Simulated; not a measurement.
# TePd (P6_3/mmc): from the cell to its phonons, part 2 of 2

How does TePd (P6_3/mmc) vibrate, and is this structure a minimum?

DFT PBEsol, scalar-relativistic, plane waves, PAW; PAW set soft_1.

So far. Step 3 (Relaxing to small forces for the phonons): The forces vanish by symmetry and the pressure is 0.001 GPa, within the tolerances set. The cell now holds 21.02 Å³/atom. Step 4 (Modes at Γ): Before it was imposed, the acoustic sum rule was missed by 9.4e-5 eV/Å². Small misses are needed for a sound result but don't prove that mesh and cutoff are converged. The lowest optical mode is real, 77.6 cm⁻¹. The relaxed cell has a = 4.157, c = 5.617 Å (conventional setting).

### 5. Response at finite wavevector

Stability and thermal properties need the whole zone. Linear response on a 2×2×2 q mesh gives force constants as far as a supercell of that size would.

Contents of input.yaml:

```yaml
crystal:
  lattice:
    - [4.1570571626, 0.0, 0.0]
    - [-2.0785285813, 3.6001171078, 0.0]
    - [0.0, 0.0, 5.6171549403]
  atoms:
    - { symbol: Te, position: [0.3333333333, 0.6666666667, 0.25] }
    - { symbol: Te, position: [0.6666666667, 0.3333333333, 0.75] }
    - { symbol: Pd, position: [0.0, 0.0, 0.0] }
    - { symbol: Pd, position: [0.0, 0.0, 0.5] }
kpoints:
  mp_grid: { grid: [16, 16, 10] }
hamiltonian:
  xc: pbesol
  pseudopotentials: { kind: paw, paw: { folder: soft_1 }, xc_functional: pbe }
scf:
  occupations: { method: methfessel_paxton, width: 0.2 }
output:
  eigenvalues: true
phonons:
  method: dfpt
  qmesh: [2, 2, 2]
  temperatures: { t_max: 1000, t_step: 50 }
  qpath:
    path:
      - [[0.0, 0.0, 0.0], [0.5, 0.0, 0.0], [0.33333333, 0.33333333, 0.0], [0.0, 0.0, 0.0], [0.0, 0.0, 0.5], [0.5, 0.0, 0.5], [0.33333333, 0.33333333, 0.5], [0.0, 0.0, 0.5]]
      - [[0.5, 0.0, 0.5], [0.5, 0.0, 0.0]]
      - [[0.33333333, 0.33333333, 0.5], [0.33333333, 0.33333333, 0.0]]
    npoints: 10
```

Run with:

```
dft run input.yaml --threads 8 --pin off --max-ram 15360MiB --backend cpu --events-out ev --progress --plain --runs-dir out
```

Numbers of over 12 decimals in the logs are rounded to 6 here.

Output:

```text
Warning: phonons: the dynamical matrix that this run interpolates holds no multipole term above the dipole-dipole one, and a site of this crystal is no centre of inversion, so its interpolated transverse optical and acoustic branches and sound speeds can stay off near Gamma, and the density of states and the thermodynamics with them. What a run solves at a wave vector of phonons.qpoints, Gamma apart, where the deck admits one, is free of this, and under fd what a larger phonons.supercell samples
[...]
Crystal: 4 atoms, lattice volume = 84.066 Å³
Basis set: ecut = 420 eV, 1633 PW (Γ), exchange–correlation on 60×60×80 points (8 copies of the dense FFT grid, shifted against one another)
Bands: 41, of which v1, the nominal top of the filled ones, is band 34 counted from 1 (33 counted from 0)
Symmetry: 24 space group operations
k-points: 180 of 2560
[...]
SCF iter   1: F=—  HF=-27622.795157 eV  |F-HF|=—  |Δ(HF+E_count)|=         —  Δρ=1.47e-1  dr2=2.64e1  ethr=3.10e-3  ⟨swp⟩=8.2  Hψ=32363  notcnv=0
[...]
SCF iter  12: F=-27618.124842 eV  HF=-27618.124842 eV  |F-HF|=1.09e-11  |Δ(HF+E_count)|=  7.28e-12  S|Δr|=    0.00e0  Δρ=4.89e-8  dr2=1.33e-12  ethr=1.00e-12  ⟨swp⟩=13.6  Hψ=40181  notcnv=0
SCF 1 converged in 12 iterations: F = -27618.124842 eV  dr2 = 1.33e-12
[...]
iter 1 solved again at ethr=1.38e-7 eV; its pass at ethr=3.10e-3 eV (dr2=9.38e-5 eV) is discarded
SCF iter   1: F=—  HF=-27618.124842 eV  |F-HF|=—  |Δ(HF+E_count)|=         —  Δρ=4.08e-7  dr2=1.01e-10  ethr=1.38e-7  ⟨swp⟩=3.0  Hψ=49481  notcnv=0
eigensolver tolerance schedule: the retry pair's looser diagonalisation over-reported the residual by 931753.13 of it (diagonalisation noise at an unbounded share of the residual, at the tolerance the schedule requests for it); recorded, not acted on — ethr = c·dr2/N_el stays at c = 1.0e-1
[...]
SCF iter   2: F=—  HF=-27618.124842 eV  |F-HF|=—  |Δ(HF+E_count)|=   1.54e-7  S|Δr|=    0.00e0  Δρ=4.27e-7  dr2=1.00e-10  ethr=1.00e-12  ⟨swp⟩=4.0  Hψ=22640  notcnv=0
[...]
SCF iter   5: F=-27618.124842 eV  HF=-27618.124842 eV  |F-HF|=0.00e0  |Δ(HF+E_count)|=    0.00e0  S|Δr|=    0.00e0  Δρ=5.15e-8  dr2=1.56e-12  ethr=1.00e-12  ⟨swp⟩=4.1  Hψ=18368  notcnv=0
SCF 2 converged in 5 iterations: F = -27618.124842 eV  dr2 = 1.56e-12
phonons: the bands overlap, so this run is a metal and interpolates without the dipole-dipole term. If the crystal is really an insulator or semiconductor, its LO-TO splitting is missing
NSCF: frozen V_eff on 180 k-points
WARN: eigensolver did not converge (k=0): 1 band(s) unlocked after 20 sweeps at ethr=1.89e-12 eV (storage-precision floor; scheduled 1.00e-12 eV) (lowest unlocked band 40, counted from 0; max residual 4.32e-5 eV among the unlocked bands, 4.32e-5 eV over every band; other slots of this pass that fall short are told together in one closing line; warning suppressed until the next SCF loop or pass starts)
WARN: eigensolver did not converge in 5 slots of this pass, the one above among them; of largest residual over every band (k=0): 1 band(s) unlocked (lowest unlocked band 40, counted from 0; max residual 4.32e-5 eV among the unlocked bands, 4.32e-5 eV over every band); of lowest unlocked band (k=0): band 40
[...]
DFPT response loops at q = (0, 0, 0) (fractional): preconditioner auto → Kerker (q_TF=auto, 2.634 Å⁻¹) (partly filled bands, converged f_vac=0.016); β = 1.00, the filter's whole step (`scf.mixing.beta` (0.50) is not read by the response loops under this deck's `scf.mixing.preconditioner`; to damp them name `kerker` or `kerker_dos`, under which they read `scf.mixing.beta`, and type it under 1.00, their step now; both keys bind the ground state too); Broyden in place of MSR1
[...]
SCF converged after 12 iterations
[...]
Free energy (F): -27618.124842 eV
[...]
Internal energy: -27618.122707 eV  (E = F + TS)
E sigma→0 (E₀):  -27618.124309 eV
Entropy (-TS):   -0.002136 eV (-0.534 meV/atom)
Fermi energy:    14.889133 eV
[...]
--- Band table (eV; the first three rows and the last of 180) ---
  k-point 0: bands = [... 30 lower, 13.7671, 13.7671, 14.6968, 15.4211, 16.6745, 16.6745, 17.1241, 18.2094, ... 3 higher]
  k-point 1: bands = [... 30 lower, 13.9634, 13.9634, 14.5338, 15.1395, 16.6416, 16.6416, 17.2816, 18.4540, ... 3 higher]
  k-point 2: bands = [... 30 lower, 14.1387, 14.3827, 14.3827, 14.5090, 16.5398, 16.5398, 17.6767, 18.9641, ... 3 higher]
  k-point 179: bands = [... 30 lower, 12.5245, 12.5245, 12.9481, 12.9481, 17.0002, 17.0002, 20.1072, 20.1072, ... 3 higher]
--- Phonons (Γ-DFPT): 4 representative perturbations + reference (Σ response iterations 12) ---
  ASR residual: 5.662e-5 → 0.000e0 eV/Å²; symmetrization residual: 5.184e-5 eV/Å²
  ASR residual per site (eV/Å²): 5.66e-5 5.66e-5 5.23e-5 5.23e-5
[...]
--- Phonons (arbitrary-q DFPT): 4 irreducible q on the 2×2×2 mesh ---
  q = [0.0000, 0.0000, 0.0000] (star 1, of the zone-centre solve; hermiticity 1.27e-5, symmetrization 9.32e-12): -0.00 0.00 0.00 77.56 77.56 104.57 104.57 117.64 126.43 134.62 134.62 184.60
  q = [0.0000, 0.0000, -0.5000] (star 1, 4 solved perturbations in 1572 linear systems a pass and spin channel, the states on 690 of 2560 k-point pairs; hermiticity 4.84e-6, symmetrization 1.84e-10): 51.28 51.28 51.28 51.28 103.06 103.06 135.10 135.10 135.10 135.10 150.33 150.33
[...]
sum rule: each row above includes the acoustic sum rule's correction from the zone centre's row sums; it moved no ω² by more than (0.37 cm⁻¹)²
  mesh force constants: q→R imaginary residual 2.08e-17; ASR residual 5.662e-5 → 0.000e0 eV/Å²; symmetrization residual 7.105e-15 eV/Å²
  interpolated dispersion: 93 rows × 12 modes
  density of states and harmonic sums: on the 18×18×12 q-mesh, interpolated from the force constants of a 2×2×2 supercell (no non-analytic term)
  largest difference from the sums on the solved wave vectors: F 9.01e-2 eV, S 1.22e-4 and C_V 3.22e-5 eV/K
  zero-point energy: 0.078999 eV/cell   skipped modes (ω ≤ 0): 3   left out of the sums: 6.43e-5 of the cell's modes: C_V's classical limit lies that fraction below 3 k_B per atom; for a crystal, a wire or a layer, F and S can be off by more, and a phonons.interpolated_qmesh denser along its periods is the remedy for the sampling
```

Run time: 9.4 min. Hardware: 8 threads of Arm Neoverse V1, shared host; peak memory 5.3 GiB.

This step gave:

```
sum-rule residual before enforcement                    : 5.66e-5 eV/Å²
lowest frequency on the path                            : 0 cm⁻¹
highest frequency on the path or at a solved wavevector : 195.1 cm⁻¹
mean frequency                                          : 106.2 cm⁻¹
Debye temperature (second moment)                       : 210 K
logarithmic mean frequency                              : 98.2 cm⁻¹
lowest mode on the q mesh (acoustic modes at Γ apart)   : 31.72 cm⁻¹
zero-point energy per atom                              : 19.75 meV
heat capacity at 300 K                                  : 24.34 J/(mol atoms K)
vibrational entropy at 300 K                            : 44.02 J/(mol atoms K)
```

Frequencies (cm⁻¹) solved at each irreducible wavevector; negative means imaginary. Frequencies by wavevector, by row:

```csv
q in reciprocal lattice units,star,mode 1,mode 2,mode 3,mode 4,mode 10,mode 11,mode 12
0 0 0,1,0,0,0,77.6,134.6,134.6,184.6
0 0 -0.5,1,51.3,51.3,51.3,51.3,135.1,150.3,150.3
0 -0.5 0,3,31.7,58.9,75.8,90.4,141.4,150.1,195.1
0 -0.5 -0.5,3,65.9,65.9,68.6,68.6,125.7,165.3,165.3
```

Interpolated from a 2×2×2 q mesh, rough between the solved points. The phonon branches at the labelled points (cm⁻¹):

```csv
point,branch 1,branch 2,branch 3,branch 4,branch 9,branch 10,branch 11,branch 12
Γ,0,0,0,78,126,135,135,185
halfway,24,35,75,82,122,142,143,190
M,32,59,76,90,121,141,150,195
halfway,52,64,74,86,129,141,148,195
K,74,74,76,77,141,141,141,195
halfway,35,40,79,81,121,144,144,191
Γ,0,0,0,78,126,135,135,185
halfway,31,31,62,65,126,137,137,175
A,51,51,51,51,135,135,150,150
halfway,58,58,60,60,130,130,157,157
L,66,66,69,69,126,126,165,165
halfway,69,69,77,77,138,138,163,163
H,73,73,88,88,144,144,160,160
halfway,59,59,66,66,135,135,158,158
A,51,51,51,51,135,135,150,150
jump to L,66,66,69,69,126,126,165,165
halfway,45,65,72,85,124,141,150,186
M,32,59,76,90,121,141,150,195
jump to H,73,73,88,88,144,144,160,160
halfway,73,73,82,82,142,142,142,185
K,74,74,76,77,141,141,141,195
```

Tetrahedra on a 18×18×12 mesh, mean over bins of 2 cm-1. Interpolated from a 2×2×2 q mesh, rough between the solved points. Phonon density of states against wavenumber; read off at these points:

wavenumber (cm⁻¹), phonon density of states (1/cm⁻¹/cell) and a bar:
```
      1.0      0.000 
      7.0      0.000 
     11.0      0.002 
     17.0      0.004 #
     21.0      0.007 #
     27.0      0.013 ##
     33.0      0.025 ###
     37.0      0.030 ####
     43.0      0.038 #####
     49.0      0.048 ######
     53.0      0.056 ########
     59.0      0.074 ##########
     63.0      0.086 ############
     69.0      0.115 ################
     71.0      0.127 #################
     75.0      0.110 ###############
     79.0      0.083 ###########
     85.0      0.066 #########
     91.0      0.065 #########
     95.0      0.093 #############
    101.0      0.142 ###################
    103.0      0.175 ########################
    105.0      0.157 #####################
    111.0      0.098 #############
    117.0      0.156 #####################
    121.0      0.155 #####################
    127.0      0.071 ##########
    133.0      0.064 #########
    137.0      0.101 ##############
    143.0      0.220 ##############################
    147.0      0.115 ################
    153.0      0.030 ####
    159.0      0.023 ###
    163.0      0.022 ###
    169.0      0.021 ###
    175.0      0.022 ###
    179.0      0.025 ###
    185.0      0.037 #####
    189.0      0.038 #####
    195.0      0.023 ###
```

The partial phonon density of states has structure finer than the step of the table below, so its rows give means over 5 cm⁻¹, whole bins alone (the curve runs from -10 to 211 cm⁻¹). Peaks (cm⁻¹: height): Pd 69.2: 0.0525, 102.6: 0.0933, 117.9: 0.0622, 142.9: 0.0476, 190.2: 0.0364; Te 70.6: 0.0695, 119.3: 0.0867, 142.9: 0.111.

Phonopy on the run's constants, 15x15x11 mesh, Gaussian sigma 2.0 cm-1. Interpolated from a 2×2×2 q mesh, rough between the solved points. Table of partial phonon density of states by wavenumber; means over each step; values in 1/cm⁻¹/cell:

```csv
wavenumber (cm⁻¹),Pd,Te
-5,1.3e-5,1.6e-5
0,8.7e-5,1.0e-4
5,1.5e-4,1.8e-4
10,6.5e-4,7.6e-4
15,0.00170,0.00193
20,0.00308,0.00333
25,0.00570,0.00581
30,0.00969,0.00881
35,0.0152,0.0131
40,0.0173,0.0152
45,0.0218,0.0195
50,0.0254,0.0235
55,0.0320,0.0296
60,0.0399,0.0371
65,0.0455,0.0484
70,0.0514,0.0661
75,0.0483,0.0556
80,0.0441,0.0326
85,0.0401,0.0309
90,0.0435,0.0324
95,0.0530,0.0410
100,0.0818,0.0558
105,0.0799,0.0623
110,0.0515,0.0546
115,0.0552,0.0663
120,0.0548,0.0813
125,0.0320,0.0543
130,0.0272,0.0410
135,0.0322,0.0479
140,0.0437,0.0838
145,0.0409,0.0936
150,0.0189,0.0382
155,0.0129,0.0150
160,0.0126,0.00940
165,0.0157,0.00728
170,0.0143,0.00458
175,0.0200,0.00486
180,0.0215,0.00341
185,0.0299,0.00386
190,0.0350,0.00440
195,0.0204,0.00267
200,0.00126,1.7e-4
205,1.0e-6,2.0e-7
```

Harmonic thermodynamic functions per atom, from the density of states. Interpolated from a 2×2×2 q mesh, rough between the solved points. Thermodynamic functions, by row:

```csv
T (K),F_vib (meV/atom),S (J/mol-atom/K),C_V (J/mol-atom/K)
0,19.75,0,0
50,18.55,7.169,12.58
100,11.7,18.83,20.34
200,-16.55,34.28,23.63
300,-57.44,44.02,24.34
400,-106.9,51.07,24.6
500,-162.8,56.57,24.72
600,-223.8,61.08,24.79
700,-289.1,64.91,24.83
800,-358.2,68.23,24.86
900,-430.4,71.16,24.87
1000,-505.6,73.78,24.89
```

Harmonic mean-square displacement, third of the trace. Interpolated from a 2×2×2 q mesh, rough between the solved points. Mean square displacements, by row:

```csv
T (K),Te1 U_eq (Å²),Te2 U_eq (Å²),Pd3 U_eq (Å²),Pd4 U_eq (Å²)
0,0.00149,0.00149,0.00179,0.00179
100,0.00342,0.00342,0.00413,0.00413
300,0.00945,0.00945,0.01143,0.01143
600,0.01875,0.01875,0.02266,0.02266
```

Symmetry leaves 4 wavevectors to solve. The lowest mode among them, the acoustic zeros apart, lies at q = (0, -0.5, 0) and is real, 31.7 cm⁻¹.

### 6. Outcome

```yaml
space_group_after_relaxation_within_0p01_a: P6_3/mmc
volume_per_atom: 21.0 Å³
electronic_character: no gap on this mesh
highest_optical_mode_at_the_zone_centre_no_lo_to_term: 185 cm⁻¹
lowest_optical_zone_centre_mode: 77.6 cm⁻¹
lowest_mode_on_the_q_mesh_acoustic_modes_at_gamma_apart: 31.7 cm⁻¹
highest_frequency_on_the_path_or_at_a_solved_wavevector: 195 cm⁻¹
zero_point_energy_per_atom: 19.8 meV
heat_capacity_at_300_k: 24.3 J/(mol atoms K)
vibrational_entropy_at_300_k: 44.0 J/(mol atoms K)
debye_temperature_second_moment: 210 K
imaginary_modes_on_the_2x2x2_q_mesh: none
```

**Reading.** The structure is a minimum as far as tested: no mode is imaginary at the 4 irreducible wavevectors of the 2×2×2 mesh, and the softest away from the acoustic zeros lies at 32 cm⁻¹. The optical modes at Γ span 78 to 185 cm⁻¹. The highest mode in this list at Γ, 184.6 cm⁻¹, is mostly motion of Pd (100 % of the kinetic energy). The q mesh stands for a supercell only 8.3 Å across, so branches between the solved wavevectors are rough. With no gap, or one that is small against the smearing, the frequencies hang on the k mesh and the smearing, most of all near Kohn anomalies. Spin-orbit coupling is left out, which can matter for the heavy elements here. The PAW files were made for PBE and serve the other functionals too. A phonon run warned that its eigensolver left some bands unconverged in a pass. These are harmonic frequencies at zero temperature: anharmonic shifts, linewidths and thermal expansion are left out.

[Logs are printed without paths, hosts, clocks, repeated set-up lines and the standing remarks that a program may print on its own settings, such as how far it seeks lower states.]

[Hosts, paths, dates, database ids (printed as entryN), source tags and the programs' standing remarks are cut or masked in the printed files.]
